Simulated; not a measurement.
In doubt: one-shot GW on d or f shells is unsure, so the values of those runs are not to be relied on.

Two G0W0 runs on K2RbCoF6 (Fm-3m).

```xyz
10
Lattice="0.0000 4.4774 4.4774 4.4774 0.0000 4.4774 4.4774 4.4774 0.0000" Properties=species:S:1:pos:R:3 pbc="T T T"
K     6.7161    6.7161    6.7161
K     2.2387    2.2387    2.2387
Rb    4.4774    4.4774    4.4774
Co    0.0000    0.0000    0.0000
F     1.8692    4.4774    4.4774
F     4.4774    4.4774    1.8692
F     7.0855    4.4774    4.4774
F     4.4774    1.8692    4.4774
F     4.4774    7.0855    4.4774
F     4.4774    4.4774    7.0855
```

The cell and positions are those that the Materials Project relaxed with its own functionals (PBE, PBE+U or r2SCAN), kept fixed.

The first (start PBE with 30 % screened exact exchange, 2×2×2 mesh, 748 empty bands, screening to 150 eV, PAW set soft_1 files; 1 × NVIDIA H100 80GB HBM3 (shared by 6 runs) with 2 threads of AMD EPYC 7R13 (Zen 3), shared host) gave, on its mesh: starting gap 6.19 eV, G0W0 gap 7.91 eV, RPA ε∞ (mean) 1.84, 44 s.

**Question.** The second changes start from PBE with 30 % screened exact exchange to PBE+U(Co-d,2). What does it give?

It gave: starting gap 2.63 eV, G0W0 gap 5.62 eV, RPA ε∞ (mean) 2.16, 14 s. The G0W0 gap moves by −2.29 eV, −3.56 eV from the start and +1.27 eV from the correction. Σc changes by +1.08 eV at the valence top and −0.28 eV at the conduction bottom, and Σx − Vxc between them by +2.62 eV.

Limits: not at the basis limit; no spin polarisation; d states lean on the start; no spin-orbit coupling; coarse k mesh.

[Paths, hosts, dates, memory and timing lines, banners, echoed tables and standing remarks are left out of the program output.]

[Logs are printed without paths, hosts, clocks, repeated set-up lines and the standing remarks that a program may print on its own settings, such as how far it seeks lower states.]

[Runs of the session that timed out or met a known fault of the program may be left out.]

[Cells called generated may have been cut or substituted from an entry of the Crystallography Open Database or the Materials Project.]

[Hosts, paths, dates, database ids (printed as entryN), source tags and the programs' standing remarks are cut or masked in the printed files.]
